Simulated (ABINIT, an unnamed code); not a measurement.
## BeSe (F-43m): a worked LO-TO splitting

How high does the longitudinal optical mode of BeSe (F-43m) lie, given the transverse one, the Born charge and ε∞?

Program: ABINIT 10.8.3. Level of theory: DFT PBE, scalar-relativistic, plane waves, SG15 norm-conserving pseudopotentials. Results are calculated unless marked as measured.

The database entry behind the starting cell differs from later determinations by our own check (about 1.3 % short), so it need not match the best structure at ambient conditions.

### 1. Set-up

Symmetry: F-43m, No. 216, cubic system. The conventional cell has a = 5.181 Å, b = 5.181 Å, c = 5.181 Å, α = 90.00°, β = 90.00°, γ = 90.00°. Nearest to Be lie 4 Se at 2.24 Å. Nearest to Se lie 4 Be at 2.24 Å. Farther neighbours and most contacts between anions are not listed.

Coordinates:

```cif
data_structure
_symmetry_space_group_name_H-M 'P 1'
_symmetry_Int_Tables_number 1
_cell_length_a 3.6638
_cell_length_b 3.6638
_cell_length_c 3.6638
_cell_angle_alpha 60.000
_cell_angle_beta 60.000
_cell_angle_gamma 60.000
_cell_volume 34.77
loop_
_atom_site_label
_atom_site_type_symbol
_atom_site_fract_x
_atom_site_fract_y
_atom_site_fract_z
_atom_site_occupancy
Be1 Be 0.00000 0.00000 0.00000 1
Se2 Se 0.25000 0.25000 0.25000 1
```

This is the cell after its relaxation at this level of theory, not the database cell from which that began.

### 2. What the response run gave

A linear-response run on the relaxed cell, with the response to an electric field; only its zone-centre results are used. Cutoff 40 Ha, k mesh 8×8×8.

Numbers of over 12 decimals in the logs are rounded to 6 here.

The program printed:

```text
[banners, grids, parts of the stress and lines that vanish by symmetry left out]
- input  file    -> dfpt_gamma.abi
- output file    -> dfpt_gamma.abo
- root for input  files -> dfpt_gammai
[...]
DATASET    1 : space group F-4 3 m (#216); Bravais cF (face-center cubic)
[...]
nfft =       64000          nkpt =         260
[...]
DATASET    2 : space group F-4 3 m (#216); Bravais cF (face-center cubic)
[...]
nfft =       64000          nkpt =         260
[...]
== DATASET  1 ==================================================================
[...]
cutoff_energies: {ecut:  40.0, pawecutdg:  -1.0, }
[...]
- 34.00000   6.00000  150415                  znucl, zion, pspdat
[...]
Perturbation : derivative vs k along direction   1
[...]
-ETOT  1  -14.438425273654     -1.444E+01 1.589E-01 0.000E+00
 ETOT  2  -14.448789779473     -1.036E-02 4.154E-04 0.000E+00
 ETOT  3  -14.448797938837     -8.159E-06 1.867E-06 0.000E+00
 ETOT  4  -14.448797954703     -1.587E-08 5.788E-09 0.000E+00
 ETOT  5  -14.448797954748     -4.470E-11 2.675E-11 0.000E+00
[...]
At SCF step   10   max residual=  9.98E-21 < tolwfr=  1.00E-20 =>converged.
[...]
Perturbation : derivative vs k along direction   2
[...]
-ETOT  1  -14.438451171001     -1.444E+01 1.709E-01 0.000E+00
[...]
At SCF step   10   max residual=  9.98E-21 < tolwfr=  1.00E-20 =>converged.
[...]
Perturbation : derivative vs k along direction   3
[...]
-ETOT  1  -14.438425272401     -1.444E+01 1.589E-01 0.000E+00
[...]
At SCF step   10   max residual=  9.98E-21 < tolwfr=  1.00E-20 =>converged.
[...]
1        1       2.0756660786    0.0000000000
     1        2      -1.0378330393    0.0000000000
     1        3      -1.0378330393   -0.0000000000
     2        1      -1.0378330393    0.0000000000
     2        2       2.0756660786   -0.0000000000
     2        3       1.0378330393    0.0000000000
     3        1      -1.0378330393   -0.0000000000
     3        2       1.0378330393    0.0000000000
     3        3       2.0756660786    0.0000000000
[...]
== DATASET  2 ==================================================================
[...]
cutoff_energies: {ecut:  40.0, pawecutdg:  -1.0, }
[...]
Perturbation : displacement of atom   1   along direction   1
[...]
-ETOT  1   5.185409     -1.938E+03 4.322E+01 1.128E+03
[...]
At SCF step    9       vres2   =  9.16E-11 < tolvrs=  1.00E-10 =>converged.
[...]
Perturbation : displacement of atom   2   along direction   1
[...]
-ETOT  1   3.777000     -2.150E+02 1.258E+00 6.374E+02
[...]
At SCF step    9       vres2   =  5.25E-11 < tolvrs=  1.00E-10 =>converged.
[...]
Perturbation : homogeneous electric field along direction   1
[...]
-ETOT  1  -109.74905532715     -1.097E+02 5.414E+00 3.435E+04
[...]
ETOT  9  -117.63797716120     -1.238E-11 6.523E-14 2.651E-09
 ETOT 10  -117.63797716120     -4.832E-13 9.611E-16 3.251E-11
 At SCF step   10       vres2   =  3.25E-11 < tolvrs=  1.00E-10 =>converged.
[...]
Dielectric tensor, in cartesian coordinates,
[...]
1    4   1    4         6.0991319705        -0.0000000000
   1    4   2    4        -0.0000000000        -0.0000000000
   1    4   3    4         0.0000000000        -0.0000000000
   2    4   1    4        -0.0000000000        -0.0000000000
   2    4   2    4         6.0991319705        -0.0000000000
   2    4   3    4        -0.0000000000        -0.0000000000
   3    4   1    4         0.0000000000        -0.0000000000
   3    4   2    4        -0.0000000000        -0.0000000000
   3    4   3    4         6.0991319705        -0.0000000000
  Effective charges, in cartesian coordinates,
[...]
1    1   1    4         1.5647027532         0.0000000000
   2    1   1    4         0.0000000000         0.0000000000
   3    1   1    4        -0.0000000000         0.0000000000
   1    2   1    4        -1.5776359038         0.0000000000
   2    2   1    4        -0.0000000000         0.0000000000
[...]
Effective charges, in cartesian coordinates,
[...]
2    4   1    2        -0.0000000000         0.0000000000
   3    4   1    2         0.0000000000         0.0000000000
   1    4   2    2        -0.0000000000         0.0000000000
   2    4   2    2        -1.5776358657         0.0000000000
   3    4   2    2         0.0000000000         0.0000000000
   1    4   3    2         0.0000000000         0.0000000000
   2    4   3    2        -0.0000000000         0.0000000000
   3    4   3    2        -1.5776358657         0.0000000000
  Phonon wavevector (reduced coordinates) :  0.00000  0.00000  0.00000
 Phonon energies in Hartree :
[...]
Phonon frequencies in cm-1    :
-  3.951635E+00  3.951635E+00  3.951635E+00  4.924612E+02  4.924612E+02
-  4.924612E+02
  Phonon at Gamma, with non-analyticity in the
[...]
Phonon energies in Hartree :
[...]
Phonon frequencies in cm-1    :
-  3.951635E+00  3.951635E+00  3.993789E+00  4.924612E+02  4.924612E+02
-  5.593365E+02
  Phonon at Gamma, with non-analyticity in the
[...]
Phonon energies in Hartree :
[...]
Phonon frequencies in cm-1    :
-  3.951635E+00  3.951635E+00  3.993789E+00  4.924612E+02  4.924612E+02
-  5.593365E+02
  Phonon at Gamma, with non-analyticity in the
[...]
Phonon energies in Hartree :
[...]
Phonon frequencies in cm-1    :
-  3.951635E+00  3.951635E+00  3.993789E+00  4.924612E+02  4.924612E+02
-  5.593365E+02
[...]
fcart2     0.0000000000E+00  0.0000000000E+00  0.0000000000E+00
           strten2     0.0000000000E+00  0.0000000000E+00  0.0000000000E+00
================================================================================
```

| quantity | value |
| --- | --- |
| cell volume Ω (Å³) | 34.775 |
| mass of Be (u) | 9.012 |
| mass of Se (u) | 78.971 |
| Born charge of Be, raw (e) | 1.565 |
| Born charge of Se, raw (e) | -1.578 |
| ε∞ | 6.099 |
| ω(TO) after the sum rule (cm⁻¹) | 492.5 |

### 3. The calculation

The charges must sum to zero over the cell; taking off their mean, -0.006 e, leaves Z* = 1.571 e on Be. In the polar mode Be moves against Se, so the reduced mass is μ = 9.01 × 78.97 / 87.98 = 8.089 u.

A longitudinal wave builds up a field that adds to the restoring force: ω(LO)² = ω(TO)² + 4π Z*² / (μ Ω ε∞), in Hartree atomic units. With μ = 14745 electron masses and Ω = 234.67 bohr³ the second term is 1.4698e-06 Ha², or 70799 cm⁻² (1 Ha = 219474.6 cm⁻¹).

So ω(LO) = √(242517 + 70799) = 559.7 cm⁻¹, and by the Lyddane-Sachs-Teller relation ε₀ = ε∞ (ω(LO)/ω(TO))² = 7.88.

### 4. Check against the program

The analysis program adds the same non-analytic term to the full matrix.

The program printed:

```text
[banners, grids, parts of the stress and lines that vanish by symmetry left out]
-outvars_anaddb: echo values of input variables ----------------------

 Flags :
[...]
Dielectric Tensor and Effective Charges
[...]
Effective charge tensors after
[...]
Phonon wavevector (reduced coordinates) :  0.00000  0.00000  0.00000
 Phonon energies in Hartree :
[...]
Phonon energies in meV     :
-  0.000000E+00  0.000000E+00  0.000000E+00  6.105751E+01  6.105751E+01
-  6.105751E+01
 Phonon frequencies in cm-1    :
-  0.000000E+00  0.000000E+00  0.000000E+00  4.924620E+02  4.924620E+02
-  4.924620E+02
 Phonon frequencies in Thz     :
-  0.000000E+00  0.000000E+00  0.000000E+00  1.476364E+01  1.476364E+01
-  1.476364E+01
 Phonon energies in Kelvin  :
-  0.000000E+00  0.000000E+00  0.000000E+00  7.085430E+02  7.085430E+02
-  7.085430E+02
[...]
-  1  0.00000000E+00  3.85252748E-07 -2.49716508E-03
-     0.00000000E+00  0.00000000E+00  0.00000000E+00
-  2  0.00000000E+00  3.85252756E-07 -2.49716514E-03
-     0.00000000E+00  0.00000000E+00  0.00000000E+00
[...]
-  1  0.00000000E+00 -2.49716508E-03 -3.85252748E-07
-     0.00000000E+00  0.00000000E+00  0.00000000E+00
-  2  0.00000000E+00 -2.49716513E-03 -3.85252756E-07
-     0.00000000E+00  0.00000000E+00  0.00000000E+00
[...]
-  1  2.49716511E-03  0.00000000E+00  0.00000000E+00
-     0.00000000E+00  0.00000000E+00  0.00000000E+00
-  2  2.49716516E-03  0.00000000E+00  0.00000000E+00
-     0.00000000E+00  0.00000000E+00  0.00000000E+00
[...]
-  1  2.60450402E-07  6.02252560E-07 -7.39155579E-03
-     0.00000000E+00  0.00000000E+00  0.00000000E+00
-  2  0.00000000E+00  0.00000000E+00  8.43642916E-04
-     0.00000000E+00  0.00000000E+00  0.00000000E+00
[...]
-  1  1.88882705E-06  7.39155555E-03  6.02319096E-07
-     0.00000000E+00  0.00000000E+00  0.00000000E+00
-  2 -2.15583242E-07 -8.43642889E-04  0.00000000E+00
-     0.00000000E+00  0.00000000E+00  0.00000000E+00
[...]
-  1  7.39155557E-03 -1.88884827E-06  2.60296494E-07
-     0.00000000E+00  0.00000000E+00  0.00000000E+00
-  2 -8.43642891E-04  2.15585664E-07  0.00000000E+00
-     0.00000000E+00  0.00000000E+00  0.00000000E+00
[...]
-     1          0.000000    -0.000000     0.000000     0.000000
-     2         -0.000000     0.000000     0.000000     0.000000
-     3         -0.000000    -0.000000    -0.000000     0.000000
-     4          0.000061     0.000142    -1.739205     1.739205
-     5          0.000444     1.739205     0.000142     1.739205
-     6          1.739205    -0.000444     0.000061     1.739205
[...]
-   1     Real    0.0000E+00  0.0000E+00  0.0000E+00  0.0000E+00  0.0000E+00  0.0000E+00  0.0000E+00
[...]
-  6.940022E+01
 Phonon frequencies in cm-1    :
-  0.000000E+00  0.000000E+00  0.000000E+00  4.924620E+02  4.924620E+02
-  5.597505E+02
 Phonon frequencies in Thz     :
-  0.000000E+00  0.000000E+00  0.000000E+00  1.476364E+01  1.476364E+01
-  1.678090E+01
 Phonon energies in Kelvin  :
-  0.000000E+00  0.000000E+00  0.000000E+00  7.085430E+02  7.085430E+02
-  8.053561E+02
[...]
-  1  0.00000000E+00  3.85178417E-07 -2.49716508E-03
-     0.00000000E+00  0.00000000E+00  0.00000000E+00
-  2  0.00000000E+00  3.85178425E-07 -2.49716514E-03
-     0.00000000E+00  0.00000000E+00  0.00000000E+00
[...]
Phonon at Gamma, with non-analyticity in the
[...]
Phonon energies in Hartree :
[...]
Phonon energies in meV     :
-  0.000000E+00  0.000000E+00  0.000000E+00  6.105751E+01  6.105751E+01
-  6.940022E+01
 Phonon frequencies in cm-1    :
-  0.000000E+00  0.000000E+00  0.000000E+00  4.924620E+02  4.924620E+02
-  5.597505E+02
 Phonon frequencies in Thz     :
-  0.000000E+00  0.000000E+00  0.000000E+00  1.476364E+01  1.476364E+01
-  1.678090E+01
 Phonon energies in Kelvin  :
-  0.000000E+00  0.000000E+00  0.000000E+00  7.085430E+02  7.085430E+02
-  8.053561E+02
[...]
Phonon at Gamma, with non-analyticity in the
[...]
Phonon energies in Hartree :
[...]
Phonon energies in meV     :
-  0.000000E+00  0.000000E+00  0.000000E+00  6.105751E+01  6.105751E+01
-  6.940022E+01
 Phonon frequencies in cm-1    :
-  0.000000E+00  0.000000E+00  0.000000E+00  4.924620E+02  4.924620E+02
-  5.597505E+02
 Phonon frequencies in Thz     :
-  0.000000E+00  0.000000E+00  0.000000E+00  1.476364E+01  1.476364E+01
-  1.678090E+01
 Phonon energies in Kelvin  :
-  0.000000E+00  0.000000E+00  0.000000E+00  7.085430E+02  7.085430E+02
-  8.053561E+02
[...]
-  1  0.00000000E+00 -2.49716492E-03  9.86914677E-07
-     0.00000000E+00  0.00000000E+00  0.00000000E+00
-  2  0.00000000E+00 -2.49716497E-03  9.86918742E-07
-     0.00000000E+00  0.00000000E+00  0.00000000E+00
[...]
-  1  2.49716511E-03  0.00000000E+00  0.00000000E+00
-     0.00000000E+00  0.00000000E+00  0.00000000E+00
-  2  2.49716516E-03  0.00000000E+00  0.00000000E+00
-     0.00000000E+00  0.00000000E+00  0.00000000E+00
[...]
-  1  1.22535938E-03  4.50507563E-03 -5.73043501E-03
-     0.00000000E+00  0.00000000E+00  0.00000000E+00
-  2 -1.39857669E-04 -5.14191497E-04  6.54049166E-04
-     0.00000000E+00  0.00000000E+00  0.00000000E+00
[...]
-  1  5.90947482E-03 -4.01592976E-03 -1.89354506E-03
-     0.00000000E+00  0.00000000E+00  0.00000000E+00
-  2 -6.74484061E-04  4.58362325E-04  2.16121737E-04
-     0.00000000E+00  0.00000000E+00  0.00000000E+00
[...]
Direction                     Dielectric constant
[...]
0.00000   0.00000   1.00000      7.87973342
   1.00000   1.00000   1.00000      7.87973342
-
```

```
    quantity  by hand  program
ω(LO) (cm⁻¹)    559.7    559.8
          ε₀     7.88     7.88
```

### 5. Results

| Item | Value |
| --- | --- |
| TO mode | 492.5 cm⁻¹ |
| LO mode | 559.8 cm⁻¹ |
| static dielectric constant | 7.880 |

The LO mode of BeSe (F-43m) lies at 560 cm⁻¹, 67 cm⁻¹ above the TO mode; the formula meets the program within 0.1 cm⁻¹, as it must for a cubic crystal with one polar mode. ω(LO)² − ω(TO)² goes with Z*²/ε∞: an error of 5 % in ε∞ would move the LO mode by 3.0 cm⁻¹, and semilocal functionals tend to overestimate ε∞. These are harmonic values at zero temperature, at the volume of this functional, for the structure held cubic; stability elsewhere in the zone is no part of this calculation.

Wall times in the study that this comes from, which may hold more runs than are used here (ABINIT, PBE, BeSe, 2 atoms, k-mesh 8×8×8, cutoff 40 Ha), on shared hosts:

| run | hardware | wall time |
| --- | --- | --- |
| single point | 2 MPI ranks of Arm Neoverse N1 | 18 s |
| zone-centre linear response | 2 MPI ranks of Arm Neoverse N1 | 8.2 min |
| zone-centre analysis | 1 thread of Arm Neoverse N1 | 0.58 s |

Each time is that of one step. Some steps read the files of earlier runs, which need not all be listed here.

[Host names and launcher messages were left out of these logs when they were recorded.]

[Logs are printed without paths, hosts, clocks, repeated set-up lines and the standing remarks that a program may print on its own settings, such as how far it seeks lower states.]

[Hosts, paths, dates, database ids (printed as entryN), source tags and the programs' standing remarks are cut or masked in the printed files.]
